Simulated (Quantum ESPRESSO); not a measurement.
# Plane-wave count, real-space grid and wave-function memory for FeClO

Before a plane-wave calculation is sent to a machine, its size can be estimated from the cell and the cutoffs. For layered FeClO (space group Pmmn, six atoms in the cell), we ask how many reciprocal-lattice vectors describe the density, what real-space grid holds them, and how much memory the wave functions take. The answers help to choose a machine and to see which setting makes a job expensive.

## From a cutoff to a number of vectors

In a crystal with cell volume V, a Bloch state is expanded as

ψ(r) = V^(−1/2) Σ_G c(G) exp[i(k + G)·r].

Periodicity requires, for each cell vector a_i,

G·a_i = 2πh_i, with h_i an integer.

Hence G = h₁b₁ + h₂b₂ + h₃b₃, where b_i·a_j = 2π if i = j and zero otherwise. The matrices formed by the two sets of vectors have determinants whose product is (2π)³ in magnitude, so each G owns a volume (2π)³/V of reciprocal space.

The density keeps the vectors with ħ²G²/2m₀ ≤ E_ρ. They fill a sphere of radius

G_ρ = √[E_ρ/(ħ²/2m₀)].

We now replace the sum over lattice points by an integral, which is the only approximation in the count:

N_G = [V/(2π)³] ∫₀^{G_ρ} 4πq² dq = [V/8π³] × [4πG_ρ³/3] = VG_ρ³/6π².

The wave functions keep the vectors with ħ²|k + G|²/2m₀ ≤ E_c. The wave vector k shifts the centre of the sphere but not its volume. Since the radius grows as the square root of the cutoff,

N_pw = N_G/(E_ρ/E_c)^(3/2).

## Why the density has a higher cutoff

The product of a wave function and its conjugate is

|ψ|² = V⁻¹ Σ_G Σ_G′ c*(G)c(G′) exp[i(G′ − G)·r].

Both k + G and k + G′ lie within a sphere of radius G_c, so their difference can be as long as 2G_c. Energy goes as the square of length, and the product needs E_ρ = 4E_c. Ultrasoft and PAW methods add augmentation charges near the nuclei. These vary faster than the smooth product and need a larger ratio.

## Grid and storage

The scalar product G·a_i cannot exceed G_ρ|a_i|, so

|h_i| ≤ m_i = G_ρ|a_i|/2π.

On n_i equally spaced points, a wave of index h cannot be told from one of index h + n_i. All integers from −⌊m_i⌋ to ⌊m_i⌋ must remain distinct, which requires

n_i ≥ 2⌊m_i⌋ + 1.

Fast Fourier transforms work best when n_i is a product of small primes, so it is raised to the next such number.

A complex coefficient in double precision takes 16 bytes. For N_b states, N_k k-points and N_s spin channels, the wave functions take

M_ψ = 16N_pw N_b N_k N_s bytes.

## The numbers for FeClO

Starting structures of one or more of the runs came from the Crystallography Open Database. The cell used here is compressed by about 2 per cent along its two short vectors, so its lengths are not those of the unstrained crystal. The GBRV potentials are ultrasoft, so a cutoff ratio above four is expected.

| quantity | symbol | value | unit | origin |
| --- | --- | --- | --- | --- |
| volume of the cell | V | 94.9 | Å³ | from the cell |
| length of cell vector 1 | ∣a_1∣ | 3.236 | Å | from the cell |
| length of cell vector 2 | ∣a_2∣ | 3.704 | Å | from the cell |
| length of cell vector 3 | ∣a_3∣ | 7.917 | Å | from the cell |
| cutoff of the wave functions | E_c | 544.2 | eV | setting of the run |
| cutoff of the density | E_ρ | 3810 | eV | setting of the run |
| potentials | set | GBRV 1.5 LDA | – | setting of the run |
| states at each k-point | N_b | 39 | – | computed [1] |
| irreducible k-points | N_k | 64 | – | computed [1] |
| spin channels | N_s | 1 | – | setting of the run |
| hardware | host | Arm Neoverse V1, 4 processes in 4 pools of k-points | – | computed [1] |

[1] Computed: Quantum ESPRESSO 7.5, DFT, LDA+U, plane waves with GBRV 1.5 LDA potentials, no spin-orbit coupling.

Constants: ħ^2/2m_0 = 3.81 eV Å².

The ratio of the cutoffs is

E_ρ/E_c = 3810 eV/544.2 eV = 7.00.

The radius of the density sphere is

G_ρ = √(3810 eV/3.81 eV Å²) = 31.623 Å⁻¹.

The number of vectors inside it follows:

N_G = 94.9 Å³ × (31.623 Å⁻¹)³/(6π²) = 3.001×10⁶/(6π²) = 50680.

Each k-point then has

N_pw = 50680/7.00^(3/2) = 2740 plane waves.

For the grid, the index bounds are

m₁ = 31.623 Å⁻¹ × 3.236 Å/2π = 16.29,

m₂ = 31.623 Å⁻¹ × 3.704 Å/2π = 18.64,

m₃ = 31.623 Å⁻¹ × 7.917 Å/2π = 39.85.

Rounding down, doubling and adding one gives minimum sizes of 33, 37 and 79. The next numbers with no prime factor above 5 are

n₁ = 36, n₂ = 40, n₃ = 80.

The density sphere fills a share

f = 50680/(36 × 40 × 80) = 0.440

of this grid. A sphere in its tightest box fills π/6, or about 0.52; most of the further loss comes from raising the first two grid sizes.

The wave functions of one k-point take 16 × 2740 × 39 = 1.710×10⁶ bytes. For all 64 k-points and one spin channel,

M_ψ = 16 × 2740 × 39 × 64 × 1/2²⁰ = 104 MiB.

| step | symbol | value | unit |
| --- | --- | --- | --- |
| ratio of the cutoffs | E_ρ/E_c | 7.00 | – |
| radius of the density sphere | G_ρ | 31.623 | 1/Å |
| vectors in the density sphere | N_G | 50680 | – |
| plane waves per k-point | N_pw | 2740 | – |
| largest index along vector 1, before rounding down | m_1 | 16.29 | – |
| grid points along vector 1 | n_1 | 36 | – |
| largest index along vector 2, before rounding down | m_2 | 18.64 | – |
| grid points along vector 2 | n_2 | 40 | – |
| largest index along vector 3, before rounding down | m_3 | 39.85 | – |
| grid points along vector 3 | n_3 | 80 | – |
| share of the grid that the density sphere fills | f | 0.440 | – |
| wave functions at all k-points and spins | M_ψ | 104 | MiB |

| quantity | model | reference value | unit | model less reference |
| --- | --- | --- | --- | --- |
| vectors of the density, against the program's count | 50680 | 50719 (a) | – | −39 (−0.1 %) |
| grid along vector 1, against the grid used | 36 | 36 (a) | – | 0 |
| grid along vector 2, against the grid used | 40 | 40 (a) | – | 0 |
| grid along vector 3, against the grid used | 80 | 80 (a) | – | 0 |
| wave functions, beside the peak memory of the run | 104 | 650 (a) | MiB | −546 (factor 0.16) |

(a) Full calculation, as in [1].

## Reading the comparison

The reference is a Quantum ESPRESSO run with the same cell and cutoffs. The vector count agrees to about 0.1 per cent. The small difference comes mainly from the scatter of lattice points about the volume estimate; rounding of the inputs matters less. All three grid sizes are reproduced. This confirms the counting; it does not show that the cutoffs are high enough for accurate properties of FeClO.

The third grid size lies close to a step. Since m₃ grows as √E_ρ, raising E_ρ by about 1 per cent would take m₃ past 40 and require 81 points, which is itself an allowed size.

The memory figures describe different things. M_ψ counts stored coefficients, whereas the peak of 650 MiB also includes grids, augmentation tables, mixing history and work arrays. The wave functions need not all contribute to that peak, because some may be kept on disk. The run also divided its k-points among four processes, so each had only about a quarter of the wave functions to handle.

A rough size helps to weigh the other contributions. One complex array on the density grid has about 10⁵ entries and takes about 2 MB, so a few such arrays cannot explain the difference of 546 MiB. Many work arrays and tables, together with data repeated in each process, are a plausible explanation, but their separate sizes are not used here. The 104 MiB is therefore the storage for a full set of wave functions, not a safe memory request for the job.

## Where the estimate holds

**Size.** The volume formula works when the sphere contains many lattice points. For a very small cell or a low cutoff, the vectors should be counted one by one. In a skewed cell the index bounds still hold, but the sphere fills less of the grid.

**Cutoffs.** At fixed E_c, raising E_ρ enlarges the density arrays and the grid but leaves M_ψ unchanged. Raising E_c increases N_pw and makes every matrix operation on the wave functions more costly. The grid represents every density component within the cutoff, but the exchange-correlation potential is a nonlinear function of the density and can contain shorter waves. Its error must be tested by raising E_ρ.

**Temperature and doping.** Neither enters the vector count at fixed cell and cutoffs. A high electronic temperature or added electrons may require more states, and M_ψ then grows in proportion to N_b.

**Spin and coupling.** The run has one spin channel, although iron in FeClO carries magnetic moments. A calculation with two channels doubles M_ψ if the cell, states per channel and k-points stay the same. With spin-orbit coupling, each state becomes a two-component spinor, which doubles its coefficients; the number of states must also be counted afresh.

Run time: 59 s on 4 MPI ranks of Arm Neoverse V1, shared host (Quantum ESPRESSO's pw.x, SCF, LDA+U, FeClO, 6 atoms, k-mesh 6×6×6, cutoff 544.2 eV).
